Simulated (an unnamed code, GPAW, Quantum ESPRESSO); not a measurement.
## Bands by layer and vacuum level of bilayer T-SnBr2

Aim: the bands that angle-resolved photoemission would see on bilayer T-SnBr2, and the vacuum level. Spin–orbit coupling is left out of the bands unless a step names it.

Main program and level: unnamed code, Quantum ESPRESSO 7.5 and GPAW 26.7.0; DFT, LDA, plane-wave PAW, default files, scalar-relativistic, in the first sound run; inputs show where later runs differ.

**1. The structure**

It takes space group P-3m1 (No. 164, trigonal). The conventional cell has a = 4.330 Å, b = 4.330 Å, c = 6.560 Å, α = 90.00°, β = 90.00°, γ = 120.00°. Nearest to Sn lie 6 Br at 3.01 Å. Nearest to Br lie 3 Sn at 3.01 Å. Farther neighbours and most contacts between anions are not listed.

**2. The crystal that the slab is cut from**

The crystal itself, as given and without relaxation, is the reference for what the surface changes.

The input, input.yaml:

```yaml
crystal:
  lattice:
    - [4.3298098377, 0.0, 0.0]
    - [-2.1649049189, 3.749725313, 0.0]
    - [0.0, 0.0, 6.55990546]
  atoms:
    - { symbol: Sn, position: [0.0, 0.0, 0.5] }
    - { symbol: Br, position: [0.3333333333, 0.6666666667, 0.75500383] }
    - { symbol: Br, position: [0.6666666667, 0.3333333333, 0.24499617] }
kpoints:
  mp_grid: { grid: [6, 6, 4] }
scf:
  occupations: { method: fermi_dirac, width: 0.02 }
  n_extra_bands: 12
hamiltonian:
  xc: lda
  pseudopotentials: { kind: paw }
output:
  forces: true
  stress: true
  efg: { contact_densities: true }
  dos:
    projected: true
    de: 0.05
    e_range: [-30, 12]
    nscf_kmesh: { grid: [12, 12, 6] }
```

On the command line:

```bash
dft run input.yaml --threads 4 --pin off --max-ram 12288MiB --backend cpu --events-out ev --progress --plain --runs-dir out
```

Numbers of over 12 decimals in the logs are rounded to 6 here.

What it wrote:

```text
scf.n_extra_bands = 12 over 14 filled bands (N_el = 28.0): the run solves 26 bands
Sn: output.efg is read without spin–orbit coupling, which moves field gradients at and beside such atoms by some per cent and up to a factor of two; PAW files take it under magnetization.noncollinear and magnetization.spin_orbit
Engine: dft, x86_64-unknown-linux-gnu
Pseudopotentials: kind: paw
Pseudopotential: Sn, paw, valence charge 14, recommended cutoff 420 eV (normal), Sn.paw
Pseudopotential: Br, paw, valence charge 7, recommended cutoff 420 eV (normal), Br.paw
Functional definition: SPW92
  exchange = slater_x
  correlation = pw_c
Crystal: 3 atoms, lattice volume = 106.504 Å³
Basis set: ecut = 420 eV, 2055 PW (Γ)
Bands: 26, of which v1, the nominal top of the filled ones, is band 14 counted from 1 (13 counted from 0)
Symmetry: 12 space group operations
Space group: P-3m1 (ITA 164), of the structure as read, at distance tolerance 4.7e-5 Å
k-points: 24 of 144
Non-local potential: Sn, projectors of the file, l = 0: 2, l = 1: 2, l = 2: 2, l = 3: 2
Non-local potential: Br, projectors of the file, l = 0: 2, l = 1: 2, l = 2: 2
PAW form: soft (Blöchl's): semilocal exchange-correlation on the pseudo side does not see the compensation charge
PAW frozen core: Sn, regenerated for the run's functional, and the local potential with it (the file was generated under x = pbe(κ = 0.804, μ = 0.219515), c = pbe(β = 0.066725))
PAW frozen core: Br, regenerated for the run's functional, and the local potential with it (the file was generated under x = pbe(κ = 0.804, μ = 0.219515), c = pbe(β = 0.066725))
PAW one-centre angular grid: Sn, 590 points (default); XC on 64 Gauss nodes
PAW one-centre angular grid: Br, 110 points (default); XC on 64 Gauss nodes
Initial density: superposition of atomic densities (neutral atoms: chi_scale 0, normalization atom), corrected by the library's trained network
Initial wavefunctions: pseudopotential atomic-orbital guess
Functional: x = slater, c = lda
SCF iter   1: F=—  HF=-11269.273529 eV  |F-HF|=—  |Δ(HF+E_count)|=         —  Δρ=4.33e-3  dr2=1.39e-2  ethr=1.77e-3  ⟨swp⟩=7.2  Hψ=3438  notcnv=0  defer=26
preconditioner: auto → Resta (q_TF=auto, 2.184 Å⁻¹)  ε∞=2.3  [insulator: Δε(μ)=1.719 eV  Ē_g=13.395 eV  σ=0.020 eV  W_gap=1.00  n_scr=22 (ndim 8)  ℏωp=15.3 eV  f_vac=0.086  D(μ)=0.00/eV (n_scr^D=0)  ε∞_Penn≈2.3]
SCF iter   2: F=—  HF=-11269.267444 eV  |F-HF|=—  |Δ(HF+E_count)|=   6.09e-3  Δρ=2.20e-3  dr2=3.33e-3  ethr=4.96e-5  ⟨swp⟩=2.3  Hψ=1161  notcnv=0  defer=126
SCF iter   3: F=—  HF=-11269.266412 eV  |F-HF|=—  |Δ(HF+E_count)|=   1.03e-3  Δρ=3.47e-4  dr2=1.69e-4  ethr=1.19e-5  ⟨swp⟩=2.0  Hψ=941  notcnv=0  defer=130
SCF iter   4: F=—  HF=-11269.266333 eV  |F-HF|=—  |Δ(HF+E_count)|=   7.94e-5  Δρ=9.16e-5  dr2=1.41e-5  ethr=6.02e-7  ⟨swp⟩=2.0  Hψ=825  notcnv=0  defer=130
SCF iter   5: F=—  HF=-11269.266334 eV  |F-HF|=—  |Δ(HF+E_count)|=   6.37e-7  Δρ=1.91e-5  dr2=7.18e-7  ethr=5.04e-8  ⟨swp⟩=2.0  Hψ=651  notcnv=0  defer=130
SCF iter   6: F=—  HF=-11269.266334 eV  |F-HF|=—  |Δ(HF+E_count)|=   2.25e-7  Δρ=9.20e-6  dr2=2.99e-7  ethr=3.57e-10  ⟨swp⟩=12.4  Hψ=3862  notcnv=0
SCF iter   7: F=-11269.266334 eV  HF=-11269.266334 eV  |F-HF|=3.41e-9  |Δ(HF+E_count)|=   4.52e-8  Δρ=2.05e-6  dr2=6.14e-9  ethr=3.57e-10  ⟨swp⟩=4.0  Hψ=1921  notcnv=0
SCF 1 converged in 7 iterations: F = -11269.266334 eV  dr2 = 6.14e-9
  greatest PAW one-centre occupation: 0.993 electrons in one spin orbital (limit 2), on the Sn atom at site 0 (counted from 0), in its partial waves of l = 2
NSCF: frozen V_eff on 100 k-points
SCF converged after 7 iterations
Free energy (F): -11269.266334 eV
Harris-Foulkes:  -11269.266334 eV  (|F-HF|=3.41e-9)
Internal energy: -11269.266334 eV  (E = F + TS)
E sigma→0 (E₀):  -11269.266334 eV
Fermi energy:    3.770901 eV
--- Per-component energies (eV) ---
  E_band       = -218.316632
  E_kinetic    = 450.943237
  E_local      = -1961.559626  (includes V_loc(G=0)·N_el)
  E_nonlocal   = 114.495673
  E_hartree    = 927.742224
  E_xc         = -900.864791
  E_vxc        = -307.088900  (∫ρ·V_xc dr)
  E_paw        = -8310.980778  (= ΣΔE_a)
  E_vpaw       = -370.592040  (= ΣTr[D̂ρ^β])
  E_aug_tail   = -0.000001  (compensation charges beyond the density's cutoff)
  E_ewald      = -1589.880193
  E_core_change = 0.837921  (= ΣΔE_core)
  E_smearing   = -0.000000  (= −TS)
  E_closure    = -0.000000  (closes the sum)
  Σ components = -11269.266334   (vs F -11269.266334, Δ=0.00e0)
--- Forces (eV/Å), atoms counted from 1 ---
  atom   1  Sn     0.00000000     0.00000000     0.00000000
  atom   2  Br    -0.00000000    -0.00000000    -0.22118501
  atom   3  Br     0.00000000     0.00000000     0.22118501
  max |Σ_I F_I| component: 1.85e-17 eV/Å
--- Stress (GPa, compression-positive) ---
       -2.120321       0.000000      -0.000000
        0.000000      -2.120321      -0.000000
       -0.000000      -0.000000      -2.016732
  P = ⅓ Tr σ = -2.0858 GPa (-20.858 kbar)
--- PAW observables at the nuclei: V_zz in 10²¹ V/m², potentials from the cell's mean, atoms counted from 1 ---
  atom   1  Sn V_zz =    +1.949066   η = 0.0000   by run symmetry: allowed
            electrostatic potential = -8166.273254 V   contact ρ = 1231597.969845 e/Å³
  atom   2  Br V_zz =    -0.911919   η = 0.0000   by run symmetry: allowed
            electrostatic potential = -4905.975275 V   contact ρ = 291870.724745 e/Å³
  atom   3  Br V_zz =    -0.911919   η = 0.0000   by run symmetry: allowed
            electrostatic potential = -4905.975275 V   contact ρ = 291870.724745 e/Å³
--- Band table (eV; the first three rows and the last of 24) ---
  k-point 0: bands = [... 10 lower, 1.2259, 1.2259, 1.5898, 1.7093, 4.9225, 6.3788, 6.3788, 9.4417, ... 8 higher]
  k-point 1: bands = [... 10 lower, 1.1268, 1.2962, 1.2962, 2.3515, 4.7907, 6.3152, 6.3152, 9.7598, ... 8 higher]
  k-point 2: bands = [... 10 lower, 1.0984, 1.3356, 1.3356, 2.6858, 4.6405, 6.2537, 6.2537, 10.2244, ... 8 higher]
  k-point 23: bands = [... 10 lower, -0.1817, 1.4372, 1.4372, 2.8874, 6.3118, 6.3118, 7.1326, 10.5053, ... 8 higher]
```

The job ended after 6.1 s (4 threads of Intel Xeon Platinum 8375C at 2.90GHz (Ice Lake), shared host; peak memory 0.7 GiB; 16 s of CPU time).

In the SCF lines HF is the Harris–Foulkes energy and dr2 the Hartree energy of the density residual, in eV; the loop may stop once dr2 is under the threshold and the program's other checks hold. Hψ counts applications of the Hamiltonian.

Numbers from this step:

* free energy: -11269.2663 eV
* Fermi energy: 3.771 eV
* symmetry operations: 12
* pressure: -2.086 GPa
* gap on the k-mesh: 1.753 eV
* zero of energy: valence-band maximum
* share of occupied states in no projected shell: 0.0029 of the occupied states in the window

The DOS has structure finer than the step of the table below, so its rows give means over 1 eV, whole bins alone (the curve runs from -22.2 to 10.2 eV). Peaks (eV: height): total -20.7: 100, -13.9: 18.3; Br 4p -6.4: 2.75, -2.6: 4.47, -1.6: 10.0, -0.3: 5.11; Sn 5s -6.4: 7.76, -0.3: 1.65; Sn 5p -14.0: 1.08, -2.6: 1.03, 3.9: 3.55; Br 4s -13.9: 17.3.

DOS against E, zero at the valence-band maximum; means over each step; values in states/eV/cell:

```csv
E (eV),total,Br 4p,Sn 5s,Sn 5p,Br 4s,Sn 4d
-21,10.00,0.00699,4.3e-5,6.3e-4,0.00532,9.99
-20,0,0,0,0,0,0
-19,0,0,0,0,0,0
-18,0,0,0,0,0,0
-17,0,0,0,0,0,0
-16,0,0,0,0,0,0
-15,0,0,0,0,0,0
-14,4.00,0.00739,0.0654,0.268,3.65,0.00585
-13,0,0,0,0,0,0
-12,0,0,0,0,0,0
-11,0,0,0,0,0,0
-10,0,0,0,0,0,0
-9,0,0,0,0,0,0
-8,0,0,0,0,0,0
-7,0.00986,0.00263,0.00711,4.2e-6,9.0e-5,0
-6,1.99,0.498,1.40,0.00727,0.0796,2.0e-4
-5,0,0,0,0,0,0
-4,0.494,0.338,4.8e-4,0.146,0.00689,0
-3,3.49,2.65,0.0162,0.764,0.0341,0.00102
-2,5.26,4.87,0.0149,0.319,0.0199,0.00469
-1,1.03,0.945,0.0646,0.00899,0.00294,8.7e-4
0,1.73,1.29,0.416,0.0106,0.00354,2.2e-4
1,0,0,0,0,0,0
2,0.213,0.0185,2.6e-4,0.169,0.0199,0
3,2.19,0.409,0.00232,1.58,0.121,0
4,3.57,0.860,0.00132,2.49,0.0463,0
5,0.0315,0.00993,0,0.0200,2.2e-4,0
6,1.00,0.00842,7.1e-4,0.00271,9.0e-5,0
7,1.85,0.00937,0.00120,0.0134,4.1e-4,0
8,2.87,0.0165,0.00215,0.0470,1.0e-3,0
9,1.99,0.00697,0.00118,0.0185,4.7e-4,0
```

Simulated valence spectra by photon energy, shown to 13 eV, since a deeper line would dwarf them at some energies; the 100 % can be that line's tail at the edge; this run's widths, added to any smearing of the DOS itself: Gaussian 0.1 eV, Lorentzian 0.2 eV plus 0.05 an eV of depth. The intensity by binding energy, zero at the valence-band maximum; values in % of the maximum within 13 eV:

```csv
binding energy (eV),21.2 eV,150 eV,1486.7 eV,5414.7 eV
-1,1.31,1.66,1.81,1.99
0,12.4,15.8,15.2,19.0
1,12.8,13.8,13.8,14.8
2,65.2,65.9,66.3,67.6
3,40.3,42.2,43.3,46.9
4,6.71,7.70,8.11,9.15
5,1.81,3.43,3.54,4.96
6,5.31,19.8,17.0,33.0
7,1.87,6.70,6.19,11.1
8,0.521,2.02,2.34,3.25
9,0.291,1.62,2.08,2.60
10,0.197,1.87,2.38,3.02
11,0.145,2.77,3.22,4.45
12,-,5.46,5.42,8.64
```

Recipe: projected DOS times atomic cross section and asymmetry factor (unpolarised light, 90° from the beam), occupied states only, Fermi edge at 77 K, a Lorentzian width of 0.2 eV growing by 0.05 eV per eV of binding energy, and a resolution of 0.1 eV. Curves are cut 10 eV under the photon energy, above any shell that the free atom's threshold puts out of reach, or at the lower edge of the window: 11.2 eV at 21.2 eV, 22.2 eV at 150 eV, 22.2 eV at 1486.7 eV and 22.2 eV at 5414.7 eV. Matrix elements of the solid and inelastic losses aren't modelled, nor non-dipole terms, which matter above 3 keV.

How the area divides among the shells (%):

```csv
shell,21.2 eV,150 eV,1486.7 eV,5414.7 eV
Sn 5s,0.0,6.3,2.6,7.9
Sn 5p,2.4,1.4,1.1,2.3
Sn 4d,0.0,29.7,67.7,41.3
Br 4s,0.0,27.3,10.1,26.6
Br 4p,97.6,35.3,18.5,22.0
```

Cross sections used, in Mb an electron:

```csv
shell,21.2 eV,150 eV,1486.7 eV,5414.7 eV
Sn 5s,0.0091,0.020,6.1e-4,5.4e-5
Sn 5p,0.64,0.0077,3.7e-4,2.2e-5
Sn 4d,-,0.036,0.0037,7.0e-5
Br 4s,-,0.046,0.0013,9.5e-5
Br 4p,3.2,0.026,8.7e-4,3.2e-5
```

**3. Relaxing the atoms**

System of this step: SnBr2. The cell holds 6 atoms: 4 Br and 2 Sn. Its edges and angles: a = 4.330 Å, b = 4.330 Å, c = 24.906 Å, α = 90.0°, β = 90.0°, γ = 120.0°. It derives from SnBr2. How the cell was made: sheets cut from a layered crystal; 2 sheets. Regions: L1, 1 atom (1 Br); L2, 1 atom (1 Sn); L3, 1 atom (1 Br); rest, 3 atoms (2 Br and 1 Sn). Vacuum lies along c.

The cut or typed positions aren't at rest, and spectra shift with geometry, so the relaxation comes first. A dispersion term is on, which sets the spacing of the sheets. Its parameters are those fitted for PBE, a rough choice beside LDA, which binds strongly by itself.

The input, input.yaml:

```yaml
crystal:
  lattice:
    - [4.329809838, 0.0, 0.0]
    - [-2.164904919, 3.749725313, 0.0]
    - [0.0, 0.0, 24.9055074935]
  atoms:
    - { symbol: Br, position: [0.333333333, 0.666666667, 0.698861788] }
    - { symbol: Sn, position: [0.0, 0.0, 0.63169588] }
    - { symbol: Br, position: [0.666666667, 0.333333333, 0.564529972] }
    - { symbol: Br, position: [0.333333333, 0.666666667, 0.435470028] }
    - { symbol: Sn, position: [0.0, 0.0, 0.36830412] }
    - { symbol: Br, position: [0.666666667, 0.333333333, 0.301138212] }
kpoints:
  mp_grid: { grid: [6, 6, 1] }
scf:
  occupations: { method: fermi_dirac, width: 0.02 }
  n_extra_bands: 8
hamiltonian:
  xc: lda
  pseudopotentials: { kind: paw }
  dispersion: d3bj
output:
  forces: true
  write_potential: true
  volumetric_format: []
relax:
  f_tol: 0.03
  max_steps: 45
```

What it wrote:

```text
Warning: the engine holds no damping parameters fitted to this dispersion correction and functional, so the run takes those fitted to pbe (hamiltonian.dispersion, under Limitations)
[...]
Crystal: 6 atoms, lattice volume = 404.356 Å³
Basis set: ecut = 420 eV, 7937 PW (Γ)
Bands: 36, of which v1, the nominal top of the filled ones, is band 28 counted from 1 (27 counted from 0)
Symmetry: 12 space group operations
[...]
k-points: 7 of 36
[...]
SCF iter   1: F=—  HF=-22539.640927 eV  |F-HF|=—  |Δ(HF+E_count)|=         —  Δρ=3.21e-3  dr2=5.39e-2  ethr=1.77e-3  ⟨swp⟩=9.6  Hψ=1340  notcnv=0
[...]
SCF iter   6: F=-22539.626143 eV  HF=-22539.626144 eV  |F-HF|=1.11e-6  |Δ(HF+E_count)|=   1.35e-5  Δρ=2.35e-5  dr2=3.25e-6  ethr=4.02e-8  ⟨swp⟩=12.0  Hψ=2486  notcnv=0
SCF 1 converged in 6 iterations: F = -22539.626143 eV  dr2 = 3.25e-6
[...]
relax step   1: F+E_penalty+E_count = -22539.62614301 eV  Δ(F+E_penalty+E_count) = +0.000e0 eV  max|allowed force component| = 3.798e-1 eV/Å  Δτ_max = 0.0000 Å  (6 SCF iters, dr2 threshold 2.25e-5 eV, accepted)
[...]
iter 1 solved again at ethr=7.17e-5 eV; its pass at ethr=3.10e-3 eV (dr2=4.02e-2 eV) is discarded
[...]
SCF iter   6: F=-22539.716957 eV  HF=-22539.716957 eV  |F-HF|=2.58e-7  |Δ(HF+E_count)|=   1.46e-6  Δρ=1.60e-5  dr2=8.18e-7  ethr=1.61e-8  ⟨swp⟩=11.6  Hψ=2094  notcnv=0
SCF 2 converged in 6 iterations: F = -22539.716957 eV  dr2 = 8.18e-7
[...]
relax step   2: F+E_penalty+E_count = -22539.71695686 eV  Δ(F+E_penalty+E_count) = -9.081e-2 eV  max|allowed force component| = 8.944e-2 eV/Å  Δτ_max = 0.1944 Å  (6 SCF iters, dr2 threshold 9.01e-6 eV, accepted)
SCF iter   1: F=—  HF=-22539.800383 eV  |F-HF|=—  |Δ(HF+E_count)|=         —  Δρ=3.98e-3  dr2=5.13e-2  ethr=1.87e-3  ⟨swp⟩=6.4  Hψ=895  notcnv=0
[...]
SCF iter   7: F=-22539.790825 eV  HF=-22539.790825 eV  |F-HF|=3.43e-8  |Δ(HF+E_count)|=   5.36e-7  Δρ=3.93e-6  dr2=7.52e-8  ethr=1.79e-10  ⟨swp⟩=8.6  Hψ=2083  notcnv=0
SCF 3 converged in 7 iterations: F = -22539.790825 eV  dr2 = 7.52e-8
relax step   3: F+E_penalty+E_count = -22539.79082468 eV  Δ(F+E_penalty+E_count) = -7.387e-2 eV  max|allowed force component| = 6.768e-2 eV/Å  Δτ_max = 0.1936 Å  (7 SCF iters, accepted)
[...]
relax step   4: F+E_penalty+E_count = -22539.82215522 eV  Δ(F+E_penalty+E_count) = -3.133e-2 eV  max|allowed force component| = 8.641e-2 eV/Å  Δτ_max = 0.1950 Å  (7 SCF iters, accepted)
[...]
relax step   5: F+E_penalty+E_count = -22539.82395115 eV  Δ(F+E_penalty+E_count) = -1.796e-3 eV  max|allowed force component| = 8.643e-3 eV/Å  Δτ_max = 0.0251 Å  (5 SCF iters, dr2 threshold 4.28e-6 eV, accepted)
[...]
SCF iter   3: F=-22539.823951 eV  HF=-22539.823951 eV  |F-HF|=4.18e-9  |Δ(HF+E_count)|=   2.23e-8  Δρ=2.70e-6  dr2=4.09e-8  ethr=1.79e-10  ⟨swp⟩=8.0  Hψ=1731  notcnv=0
SCF 6 converged in 3 iterations: F = -22539.823951 eV  dr2 = 4.09e-8
relax step   6: F+E_penalty+E_count = -22539.82395147 eV  Δ(F+E_penalty+E_count) = -3.197e-7 eV  max|allowed force component| = 8.935e-3 eV/Å  Δτ_max = 0.0000 Å  (3 SCF iters, accepted)
NSCF: frozen V_eff on 7 k-points
the band table was solved once a step of the walk had ended and its energy, with any forces and stress, was formed, with the checks that follow a solve (1377 applications of the Hamiltonian). They found nothing against the state; the energy, forces and stress were not computed again (output.eigenvalues in the input reference)
WARN: The output density's exchange-correlation potential varies sharply where the density is thin. Do not read a vacuum level from v_tot or v_xc, or from such a field of the output density. On a cell that repeats whose density bears no net charge and no dipole along the vacuum's axis use v_es (v_loc + v_h of the components); under efield.dipole_correction with no amplitude use v_es + v_field, which holds any externa [...]
SCF converged after 3 iterations
Free energy (F): -22539.823951 eV
[...]
Internal energy: -22539.823951 eV  (E = F + TS)
E sigma→0 (E₀):  -22539.823951 eV
Fermi energy:    -0.509856 eV
[...]
--- Forces (eV/Å), atoms counted from 1 ---
  atom   1  Br     0.00000000    -0.00000000    -0.00208740
  atom   2  Sn     0.00000000     0.00000000    -0.00893498
  atom   3  Br    -0.00000000     0.00000000     0.00635096
  atom   4  Br    -0.00000000    -0.00000000    -0.00635096
  atom   5  Sn     0.00000000    -0.00000000     0.00893498
  atom   6  Br     0.00000000     0.00000000     0.00208740
  max |Σ_I F_I| component: 3.70e-17 eV/Å
--- Band table (eV; the first three rows and the last of 7) ---
  k-point 0: bands = [... 24 lower, -3.2197, -2.9506, -2.5161, -1.7370, 0.2085, 0.4440, 1.8078, 1.8078, ... 4 higher]
  k-point 1: bands = [... 24 lower, -3.0731, -2.7818, -1.9051, -1.7138, 0.8094, 1.0368, 1.7560, 2.0899, ... 4 higher]
  k-point 2: bands = [... 24 lower, -3.0409, -3.0010, -2.0144, -1.5764, 1.1466, 1.4814, 2.5428, 2.6871, ... 4 higher]
  k-point 6: bands = [... 24 lower, -2.8880, -2.8880, -1.7591, -1.2421, 2.3791, 2.3791, 2.8154, 2.8799, ... 4 higher]
--- Relaxed structure (6 steps of the walk, 6 accepted, 0 SCFs on fresh bases) ---
  F+E_penalty+E_count = -22539.82395147 eV   max|allowed force component| = 8.935e-3 eV/Å
  atoms:
    - { symbol: Br, position: [0.333333, 0.666667, 0.675628] }
    - { symbol: Sn, position: [0, 0, 0.612621] }
    - { symbol: Br, position: [0.666667, 0.333333, 0.549715] }
    - { symbol: Br, position: [0.333333, 0.666667, 0.450285] }
    - { symbol: Sn, position: [0, 0, 0.387379] }
    - { symbol: Br, position: [0.666667, 0.333333, 0.324372] }
```

It took 11 s on 4 threads; peak memory 0.97 GiB.

Relaxation path:

```csv
step,energy less that of the first step (eV),largest force component (eV/Å)
1,0.0000,0.3798
2,-0.0908,0.0894
3,-0.1647,0.0677
4,-0.1960,0.0864
5,-0.1978,0.0086
6,-0.1978,0.0089
```

The run keeps the 12 symmetry operations that it works with, so distortions that break them were not tested.

The atoms that moved most (Å):

```csv
atom,dx,dy,dz,length
Br1,0.000,0.000,-0.579,0.579
Br6,0.000,0.000,0.579,0.579
Sn5,0.000,0.000,0.475,0.475
Sn2,0.000,0.000,-0.475,0.475
Br4,0.000,0.000,0.369,0.369
Br3,0.000,0.000,-0.369,0.369
```

Final coordinates:

```xyz
6
Lattice="4.3298 0.0000 0.0000 -2.1649 3.7497 0.0000 0.0000 0.0000 24.9055" Properties=species:S:1:pos:R:3
Br    0.0000    2.4998   16.8269
Sn    0.0000    0.0000   15.2576
Br    2.1649    1.2499   13.6909
Br    0.0000    2.4998   11.2146
Sn    0.0000    0.0000    9.6479
Br    2.1649    1.2499    8.0786
```

Numbers from this step:

```
free energy                                                         : -22539.8240 eV
Fermi energy                                                        : -0.5099 eV
gap on the k-mesh                                                   : 1.451 eV
ionisation potential, upper face                                    : 6.186 eV
upper vacuum level less the lowest empty level (Kohn–Sham affinity) : 4.736 eV
ionisation potential, lower face                                    : 6.186 eV
```

Moves this large partly reflect the lattice, which isn't this functional's own: the parent crystal stands at -2.1 GPa.

(Continued in part 2 of 7.)

[Logs are printed without paths, hosts, clocks, repeated set-up lines and the standing remarks that a program may print on its own settings, such as how far it seeks lower states.]

[Hosts, paths, dates, database ids (printed as entryN), source tags and the programs' standing remarks are cut or masked in the printed files.]

[Maps of the electrostatic potential energy from the unnamed code leave out the sawtooth potential of an applied field or a dipole correction, so their vacuum need not be flat; work functions include it.]
